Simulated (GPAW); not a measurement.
Records of electronic-structure calculations.

**Se K-edge XANES of Se on a S site in Ta2CS2**

The cell holds 20 atoms: 8 Ta, 1 Se, 7 S and 4 C. Cell: a = 6.574 Å, b = 6.574 Å, c = 8.824 Å, α = 90.0°, β = 90.0°, γ = 120.0°. It derives from Ta2CS2. Se on a S site, neutral, in a 20-site supercell of Ta2CS2, atoms relaxed.

```yaml
method: X-ray absorption from dipole matrix elements to empty bands, plane-wave PAW PBE (and 2 further levels or steps)
program: GPAW 26.7.0
settings_of_one_run: absorber element Se, edge K, core hole XCH, cutoff 400 eV, 3×3×2 k-mesh, smearing width 0.1 eV, charge keyword -1 e, hole distance 6.574 Å, k mesh spectrum 3×3×2, empty bands 195, core width tabulated 2.33 eV
cost: 7 runs, 36 min in all on 4 MPI ranks of AMD EPYC (Zen 3), shared host (the runs of this entry)
notes: The script folds with a Gaussian, whereas the core hole’s own line is a Lorentzian, so the onset is too steep and the first peak too high. The mesh is coarse (0.37 Å⁻¹ between points), so small maxima may be mesh ripples.
absorber_and_edge: Se K, atom 9 of the ground-state input (counted from 1)
surroundings: 3 Ta at 2.62 Å (pyramidal; the defect atom itself)
highest_intensity_below_24_ev: 11.2 eV above the zero, height 1.41
```

The Se K edge of atom 9, with 3 Ta at 2.62 Å (pyramidal; the defect atom itself), has its highest intensity of the first 24 eV at 11.2 eV above the zero, 1.4 times the mean level of the first 20 eV (Gaussian full width 2.33 eV up to 4 eV, rising linearly to 3.5 eV at 25 eV). The S K spectra of the 2 sites differ in shape by up to 4 % r.m.s. after the best shift, and their zeros spread over 0.01 eV.

[Logs are printed without paths, hosts, clocks, repeated set-up lines and the standing remarks that a program may print on its own settings, such as how far it seeks lower states.]

[Hosts, paths, dates, database ids (printed as entryN), source tags and the programs' standing remarks are cut or masked in the printed files.]

[Lists of maxima count a maximum above −3 eV only where it reaches 4 % of the highest in the window and stands out from its surroundings by 2 % of it (1.5 % where it reaches 55 %); shoulders and weaker maxima are passed over, and of the rest the first, up to two pre-edge ones and the few strongest are named.]
